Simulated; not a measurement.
Rows from a G0W0 calculation on Sn on the Hf site in HfO2 (24-atom cell) (G0W0 on LDA, plane waves, PAW; PAW set soft_1; 3×3×3 mesh, 536 empty bands, screening to 130 eV, PAW set soft_1 files), in eV. Spin-orbit coupling is left out.

| row | Σx | Σc | Vxc | Z |
| --- | --- | --- | --- | --- |
| A | -13.04 | -3.97 | -18.43 | 0.82 |
| B | -26.14 | 4.78 | -21.03 | 0.76 |
| C | -10.77 | -4.55 | -16.74 | 0.82 |
| D | -11.96 | -4.48 | -17.94 | 0.81 |
| E | -26.01 | 4.76 | -20.92 | 0.76 |
| F | -13.76 | -3.75 | -18.89 | 0.81 |

Question: Which rows are filled states and which are empty ones, and how can one tell?

Filled: B and E. Empty: A, C, D and F. The sign of Σc tells: for a filled state bare exchange, which holds its interaction with itself, lies below Vxc (Σx − Vxc is -5.1 eV or lower here) and screening gives part back as a positive Σc. For an empty state Σx lies above Vxc (+5.1 eV or more) and the Coulomb hole leaves Σc negative.

Measured cost of this study's runs, whether or not they are used above (23 to 24 atoms, charge 0 to +2, cutoff 420 eV), all on 1 × NVIDIA H100 80GB HBM3 (shared by up to 6 runs) with 3 threads of AMD EPYC 7R13 (Zen 3), shared host:

| run | level | formula | k-mesh | empty bands | screening cutoff | frequencies | runs | wall time |
| --- | --- | --- | --- | --- | --- | --- | --- | --- |
| relaxation of atoms | LDA | various | 2×2×2 | – | – | – | 4 | 9.9 to 23 s each |
| SCF | LDA | various | 3×3×3 | – | – | – | 4 | 5.5 to 21 s each |
| G0W0 | LDA | various | 3×3×3 | 536 | 130 eV | contour deformation | 4 | 74 s to 3.5 min each |
| SCF | HSE06 | various | 3×3×3 | – | – | – | 4 | 38 to 74 s each |
| SCF | LDA, spin-polarised | Hf8SO15; Hf7SnO16; Hf8O15 | 3×3×3 | – | – | – | 3 | 20 to 25 s each |

[Runs of the session that timed out or met a known fault of the program may be left out.]

[Cells called generated may have been cut or substituted from an entry of the Crystallography Open Database or the Materials Project.]

[Hosts, paths, dates, database ids (printed as entryN), source tags and the programs' standing remarks are cut or masked in the printed files.]
